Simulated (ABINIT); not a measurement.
**NaCoO2 (P6_3/mmc): changed settings of a GW run in ABINIT**

Aim: change inputs of a GW run on NaCoO2 (P6_3/mmc) and see what moves.

Program: ABINIT 10.8.3. Level of theory: LDA and many-body steps on it, plane waves. Results are calculated unless marked as measured.

## Step 1: Set-up

The structure is hexagonal, space group P6_3/mmc (No. 194). Conventional cell: a = 2.877 Å, b = 2.877 Å, c = 10.390 Å, α = 90.00°, β = 90.00°, γ = 120.00°. Nearest to Na lie 6 O at 2.31 Å. Nearest to Co lie 6 O at 1.93 Å. O has 3 Co at 1.93 Å and 3 Na at 2.31 Å nearest. Farther neighbours and most contacts between anions are not listed.

The cell and positions are those that the Materials Project relaxed with its own functionals (PBE, PBE+U or r2SCAN), kept fixed.

## Step 2: Screening, 3×3×1 mesh, 106 bands, screening to 114.3 eV

This step: ABINIT 10.8.3; RPA screening on LDA, plane waves, norm-conserving pseudopotentials.

The RPA dielectric matrix is built and inverted for each q.

run.abi

```
acell 3*1.0 Angstrom
rprim 
  2.877190663968 0.000000000007 0.000000000000
  -1.438595331990 2.491720206524 0.000000000000
  0.000000000000 0.000000000000 10.389859300000
ntypat 3
znucl 11 27 8
natom 8
typat 1 1 2 2 3 3 3 3
xred 
  0.666666666667 0.333333333333 0.250000000000
  0.333333333333 0.666666666667 0.750000000000
  -0.000000000000 -0.000000000000 0.500000000000
  -0.000000000000 -0.000000000000 0.000000000000
  0.333333333333 0.666666666667 0.404821040000
  0.666666666667 0.333333333333 0.595178960000
  0.666666666667 0.333333333333 0.904821040000
  0.333333333333 0.666666666667 0.095178960000
pp_dirpath "pseudos"
pseudos "Na.upf, Co.upf, O.upf"
ecut 42
ngkpt 3 3 1
nshiftk 1
shiftk 0 0 0
kptopt 1
chksymbreak 0
istwfk *1
occopt 1
irdwfk 1
optdriver 3
nband 106
ecuteps 4.2
inclvkb 2
awtr 1
symchi 1
indata_prefix "in"
outdata_prefix "out"
tmpdata_prefix "tmp"
```

Run with:

```console
$ OMP_NUM_THREADS=1 mpirun -n 4 abinit run.abi > log
```

The log of the run:

```text
.Version 10.8.3 of ABINIT. v10.8.2 released Aug 2026.

 Symmetries : space group P6_3/m m c (#194); Bravais hP (primitive hexag.)
[... echo of the input left out ...]
== DATASET  1 ==================================================================
-   mpi_nproc: 4, omp_nthreads: 1 (-1 if OMP is not activated)

--- !DatasetInfo
iteration_state: {dtset: 1, }
dimensions: {natom: 8, nkpt: 3, mband: 106, nsppol: 1, nspinor: 1, nspden: 1, mpw: 6582, }
cutoff_energies: {ecut:  42.0, pawecutdg:  -1.0, }
electrons: {nelect:   7.60000000E+01, charge:   0.00000000E+00, occopt:   1.00000000E+00, tsmear:   1.00000000E-02, }

 SCREENING: Calculation of the susceptibility and dielectric matrices

 Based on a program developped by R.W. Godby, V. Olevano, G. Onida, and L. Reining.
 Incorporated in ABINIT by V. Olevano, G.-M. Rignanese, and M. Torrent.
.Using double precision arithmetic ; gwpc =  8

[... cell and pseudopotentials left out ...]
--------------------------------------------------------------------------------

 ==== K-mesh for the wavefunctions ====
 Number of points in the irreducible wedge :     3
[... list of points left out ...]
 Together with 24 symmetry operations and time-reversal symmetry
 yields     9 points in the full Brillouin Zone.

 ==== Q-mesh for the screening function ====
 Number of points in the irreducible wedge :     3
[... list of points left out ...]
 Together with 24 symmetry operations and time-reversal symmetry
 yields     9 points in the full Brillouin Zone.

 setmesh: FFT mesh size selected  =    24x   24x   80
          total number of points  =        46080

 vcoul_init : cutoff-mode = AUXILIARY_FUNCTION
 q-points for optical limit:   1
     1)      0.000010    0.000020    0.000030

- screening: taking advantage of time-reversal symmetry
- Maximum band index for partially occupied states nbvw = 38
- Remaining bands to be divided among processors   nbcw = 68
- Number of bands treated by each node ~17

 Number of electrons calculated from density =   76.0000; Expected =   76.0000
 average of density, n =  0.151196
 r_s =    1.1645
 omega_plasma =   37.5081 [eV]

 calculating chi0 at frequencies [eV] :
  1    0.000000E+00    0.000000E+00
  2    0.000000E+00    3.750812E+01

--------------------------------------------------------------------------------
  q-point number  1        q = ( 0.000000, 0.000000, 0.000000) [r.l.u.]
--------------------------------------------------------------------------------
[... chi0 elements left out ...]
 For q-point:  0.000010 0.000020 0.000030
  dielectric constant =   9.2862
  dielectric constant without local fields =   9.8605

  Average fulfillment of the sum rule on Im[epsilon] for q-point    1 :     40.61  [%]
[... wings left out ...]
  q-point number  2        q = ( 0.333333, 0.000000, 0.000000) [r.l.u.]
--------------------------------------------------------------------------------
[... chi0 elements left out ...]
  Average fulfillment of the sum rule on Im[epsilon] for q-point    2 :     37.32  [%]

 [... 1 further q-points ...]
```

It took 23 s on 4 MPI ranks of Intel Xeon 6975P-C (Granite Rapids), shared host; peak memory 1.1 GiB; 89 s of CPU time.

This step gave:

```
ε∞ with local fields, on this mesh, along the program's q direction : 9.286
the same without local fields                                       : 9.861
plasma frequency                                                    : 37.51 eV
plane waves in the screening matrix                                 : 229
```

Local fields lower ε∞ by 6 %. On a Γ-centred mesh this coarse the value itself is usually too large, while a short band sum pulls it down.

## Step 3: Base

The self-energy is evaluated for the states that the input lists, and the levels follow from it, in one-shot runs by the linearised quasiparticle equation.

This step: G0W0 on LDA, plane waves, norm-conserving pseudopotentials.

Edit run.abi of step 2 so:

```diff
@@ -29,8 +29,17 @@
 irdwfk 1
-optdriver 3
+optdriver 4
 nband 106
+gwcalctyp 0
+ecutsigx 42
+symsigma 1
+nkptgw 2
+kptgw 
+  0.0000000000 0.0000000000 0.0000000000
+  0.3333333333 0.0000000000 0.0000000000
+bdgw 
+  37 40
+  37 40
 ecuteps 4.2
-inclvkb 2
-awtr 1
-symchi 1
+irdscr 1
+ppmodel 1
 indata_prefix "in"
```

The log of the run:

```text
.Version 10.8.3 of ABINIT. v10.8.2 released Aug 2026.

 Symmetries : space group P6_3/m m c (#194); Bravais hP (primitive hexag.)
[... echo of the input left out ...]
== DATASET  1 ==================================================================
-   mpi_nproc: 4, omp_nthreads: 1 (-1 if OMP is not activated)

--- !DatasetInfo
iteration_state: {dtset: 1, }
dimensions: {natom: 8, nkpt: 3, mband: 106, nsppol: 1, nspinor: 1, nspden: 1, mpw: 6582, }
cutoff_energies: {ecut:  42.0, pawecutdg:  -1.0, }
electrons: {nelect:   7.60000000E+01, charge:   0.00000000E+00, occopt:   1.00000000E+00, tsmear:   1.00000000E-02, }

 SIGMA: Calculation of the GW corrections

 Based on a program developped by R.W. Godby, V. Olevano, G. Onida, and L. Reining.
 Incorporated in ABINIT by V. Olevano, G.-M. Rignanese, and M. Torrent.
.Using double precision arithmetic ; gwpc =  8

[... cell and pseudopotentials left out ...]
--------------------------------------------------------------------------------

 ==== K-mesh for the wavefunctions ====
 Number of points in the irreducible wedge :     3
[... list of points left out ...]
 Together with 24 symmetry operations and time-reversal symmetry
 yields     9 points in the full Brillouin Zone.

 ==== Q-mesh for screening function ====
 Number of points in the irreducible wedge :     3
[... list of points left out ...]
 Together with 24 symmetry operations and time-reversal symmetry
 yields     9 points in the full Brillouin Zone.

 vcoul_init : cutoff-mode = AUXILIARY_FUNCTION
 q-points for optical limit:   1
     1)      0.000010    0.000020    0.000030
 setmesh: FFT mesh size selected  =    27x   27x  120
          total number of points  =        87480

 Number of electrons calculated from density =   76.0000; Expected =   76.0000
 average of density, n =  0.151196
 r_s =    1.1645
 omega_plasma =   37.5081 [eV]

 === KS Band Gaps ===
  >>>> For spin  1
   Minimum direct gap =   0.9219 [eV], located at k-point      :   0.3333  0.0000  0.0000
   Fundamental gap    =   0.8287 [eV], Top of valence bands at :   0.0000  0.0000  0.0000
                                       Bottom of conduction at :   0.3333  0.0000  0.0000
 SIGMA fundamental parameters:
 PLASMON POLE MODEL  1
 number of plane-waves for SigmaX                 6483
 number of plane-waves for SigmaC and W            229
 number of plane-waves for wavefunctions          6483
 number of bands                                   106
 number of independent spin polarizations            1
 number of spinorial components                      1
 number of k-points in IBZ                           3
 number of q-points in IBZ                           3
 number of symmetry operations                      24
 number of k-points in BZ                            9
 number of q-points in BZ                            9
 number of frequencies for dSigma/dE                 9
 frequency step for dSigma/dE [eV]                0.25
 number of omega for Sigma on real axis              0
 max omega for Sigma on real axis  [eV]           0.00
 zcut for avoiding poles [eV]                     0.10

 EPSILON^-1 parameters (SCR file):
 dimension of the eps^-1 matrix on file            229
 dimension of the eps^-1 matrix used               229
 number of plane-waves for wavefunctions          6483
 number of bands                                   106
 number of q-points in IBZ                           3
 number of frequencies                               2
 number of real frequencies                          1
 number of imag frequencies                          1

 matrix elements of self-energy operator (all in [eV])

 Perturbative Calculation

--- !SelfEnergy_ee
iteration_state: {dtset: 1, }
kpoint     : [   0.000,    0.000,    0.000, ]
spin       : 1
KS_gap     :    1.808
QP_gap     :    2.841
Delta_QP_KS:    1.034
data: !SigmaeeData |
     Band     E0 <VxcDFT>   SigX SigC(E0)      Z dSigC/dE  Sig(E)    E-E0       E
       37   6.241 -27.669 -34.977   7.968   0.721  -0.388 -27.194   0.476   6.716
       38   6.456 -27.669 -34.797   7.780   0.723  -0.383 -27.198   0.471   6.927
       39   8.264 -27.210 -21.716  -3.422   0.726  -0.377 -25.705   1.505   9.769
       40   8.264 -27.210 -21.716  -3.422   0.726  -0.377 -25.705   1.505   9.769

--- !SelfEnergy_ee
iteration_state: {dtset: 1, }
kpoint     : [   0.333,    0.000,    0.000, ]
spin       : 1
KS_gap     :    0.922
QP_gap     :    1.896
Delta_QP_KS:    0.974
data: !SigmaeeData |
     Band     E0 <VxcDFT>   SigX SigC(E0)      Z dSigC/dE  Sig(E)    E-E0       E
       37   6.262 -28.726 -36.242   8.223   0.717  -0.395 -28.219   0.507   6.769
       38   6.363 -28.756 -36.284   8.231   0.718  -0.393 -28.251   0.505   6.867
       39   7.285 -26.933 -20.826  -4.096   0.735  -0.360 -25.454   1.479   8.763
       40   7.677 -27.640 -21.766  -3.805   0.729  -0.371 -26.131   1.509   9.185

== END DATASET(S) ==============================================================
================================================================================

 -outvars: echo values of variables after computation  --------
           etotal      0.0000000000E+00
            nband         106
             nkpt           3
          spgroup         194
 [... the other variables as echoed above ...]

 Calculation completed.
```

It took 6.4 s on 4 MPI ranks; peak memory 0.72 GiB; 24 s of CPU time.

Numbers from this step:

```yaml
g0w0_gap_on_the_points_computed: 1.836 eV
starting_gap_on_the_mesh: 0.8289 eV
k_of_the_valence_top: 0, 0, 0
k_of_the_conduction_bottom: 0.3333, 0, 0
z_at_the_valence_top: 0.723
z_at_the_conduction_bottom: 0.735
least_direct_g0w0_gap_on_the_computed_points: 1.896 eV
```

The gap on the mesh goes from 0.83 eV to 1.84 eV, a correction of +1.01 eV.

## Step 4: Exchange cutoff

Edit run.abi of step 3 so:

```diff
@@ -32,3 +32,3 @@
 gwcalctyp 0
-ecutsigx 42
+ecutsigx 12.6
 symsigma 1
```

The log of the run:

```text
.Version 10.8.3 of ABINIT. v10.8.2 released Aug 2026.

 Symmetries : space group P6_3/m m c (#194); Bravais hP (primitive hexag.)
[... echo of the input left out ...]
== DATASET  1 ==================================================================
-   mpi_nproc: 4, omp_nthreads: 1 (-1 if OMP is not activated)

--- !DatasetInfo
iteration_state: {dtset: 1, }
dimensions: {natom: 8, nkpt: 3, mband: 106, nsppol: 1, nspinor: 1, nspden: 1, mpw: 6582, }
cutoff_energies: {ecut:  42.0, pawecutdg:  -1.0, }
electrons: {nelect:   7.60000000E+01, charge:   0.00000000E+00, occopt:   1.00000000E+00, tsmear:   1.00000000E-02, }

 SIGMA: Calculation of the GW corrections

 Based on a program developped by R.W. Godby, V. Olevano, G. Onida, and L. Reining.
 Incorporated in ABINIT by V. Olevano, G.-M. Rignanese, and M. Torrent.
.Using double precision arithmetic ; gwpc =  8

[... cell and pseudopotentials left out ...]
--------------------------------------------------------------------------------

 ==== K-mesh for the wavefunctions ====
 Number of points in the irreducible wedge :     3
[... list of points left out ...]
 Together with 24 symmetry operations and time-reversal symmetry
 yields     9 points in the full Brillouin Zone.

 ==== Q-mesh for screening function ====
 Number of points in the irreducible wedge :     3
[... list of points left out ...]
 Together with 24 symmetry operations and time-reversal symmetry
 yields     9 points in the full Brillouin Zone.

 vcoul_init : cutoff-mode = AUXILIARY_FUNCTION
 q-points for optical limit:   1
     1)      0.000010    0.000020    0.000030
 setmesh: FFT mesh size selected  =    24x   24x   90
          total number of points  =        51840

 Number of electrons calculated from density =   76.0000; Expected =   76.0000
[...]
number of omega for Sigma on real axis              0
 max omega for Sigma on real axis  [eV]           0.00
 zcut for avoiding poles [eV]                     0.10

 EPSILON^-1 parameters (SCR file):
 dimension of the eps^-1 matrix on file            229
 dimension of the eps^-1 matrix used               229
 number of plane-waves for wavefunctions          6483
 number of bands                                   106
 number of q-points in IBZ                           3
 number of frequencies                               2
 number of real frequencies                          1
 number of imag frequencies                          1

 matrix elements of self-energy operator (all in [eV])

 Perturbative Calculation

--- !SelfEnergy_ee
iteration_state: {dtset: 1, }
kpoint     : [   0.000,    0.000,    0.000, ]
spin       : 1
KS_gap     :    1.808
QP_gap     :    2.645
Delta_QP_KS:    0.837
data: !SigmaeeData |
     Band     E0 <VxcDFT>   SigX SigC(E0)      Z dSigC/dE  Sig(E)    E-E0       E
       37   6.241 -27.669 -32.613   7.968   0.721  -0.388 -25.490   2.179   8.420
       38   6.456 -27.669 -32.524   7.780   0.723  -0.383 -25.553   2.116   8.572
       39   8.264 -27.210 -19.722  -3.422   0.726  -0.377 -24.257   2.953  11.216
[...]
--- !SelfEnergy_ee
iteration_state: {dtset: 1, }
kpoint     : [   0.333,    0.000,    0.000, ]
spin       : 1
KS_gap     :    0.922
QP_gap     :    1.764
Delta_QP_KS:    0.843
data: !SigmaeeData |
     Band     E0 <VxcDFT>   SigX SigC(E0)      Z dSigC/dE  Sig(E)    E-E0       E
[...]
39   7.285 -26.933 -18.614  -4.096   0.735  -0.360 -23.828   3.105  10.390
       40   7.677 -27.640 -19.577  -3.805   0.729  -0.371 -24.535   3.106  10.782

== END DATASET(S) ==============================================================
================================================================================

 -outvars: echo values of variables after computation  --------
           etotal      0.0000000000E+00
            nband         106
             nkpt           3
          spgroup         194
 [... the other variables as echoed above ...]

 Calculation completed.
```

The job ended after 6 s (4 MPI ranks; peak memory 0.36 GiB; 23 s of CPU time).

Numbers from this step:

* G0W0 gap on the points computed: 1.765 eV
* starting gap on the mesh: 0.8289 eV
* k of the valence top: 0.3333, 0, 0
* k of the conduction bottom: 0.3333, 0, 0
* Z at the valence top: 0.718
* Z at the conduction bottom: 0.735
* least direct G0W0 gap on the computed points: 1.765 eV

## Step 5: Side by side

Times are wall times on 4 MPI ranks of Intel Xeon 6975P-C (Granite Rapids), shared host, good to a factor of about two. A run's time includes the screening step that it read.

```
            run   mesh  bands  screening cutoff (eV)  DFT gap (eV)  gap on the mesh (eV)  direct (eV)  ε∞ used  time
           base  3×3×1    106                  114.3         0.829                 1.836        1.896     9.29  29 s
exchange cutoff  3×3×1    106                  114.3         0.829                 1.765        1.765     9.29  29 s
```

## Step 6: Summary of results

- base: 1.836 eV
- exchange cutoff: 1.765 eV
- known limits: not at the basis limit; no spin polarisation; d states lean on the start; coarse k mesh

In words: Exchange cutoff: −0.071 eV against base (keys changed: ecutsigx). Bands and cutoff are finite, so the gap is not at the basis limit. The miss can reach some tenths of an eV and take either sign; the mesh is an error of its own. In the G0W0 runs levels were corrected at 2 k points alone, so a gap called «on the mesh» is the least over those, and an edge elsewhere would be missed. A denser mesh or path gives a starting gap of 0.60 eV: the GW mesh misses a band edge, so its gaps are not the fundamental one. The 3×3×1 mesh is coarse for this cell, which bears on the long-range parts of exchange and screening. The runs have no spin polarisation. For a closed low-spin shell that is the natural state; where a d or f shell is open it is a constraint, and the gap is then not the crystal's own. With d states at the gap, one-shot GW leans hard on its start.

[Paths, hosts, dates, memory and timing lines, banners, echoed tables and standing remarks are left out of the program output.]

[Logs are printed without paths, hosts, clocks, repeated set-up lines and the standing remarks that a program may print on its own settings, such as how far it seeks lower states.]

[Runs of the session that timed out or met a known fault of the program may be left out.]

[Hosts, paths, dates, database ids (printed as entryN), source tags and the programs' standing remarks are cut or masked in the printed files.]

[G0W0 gaps are taken among the corrected bands and points alone; a level outside them can change the order at an edge.]

[Where the unnamed code stands beside ABINIT at settings called matched, ABINIT's density can come from a denser mesh and the files from another edition; pairs whose starting gaps differed by over 0.03 eV were left out, so agreement reads better than it is.]
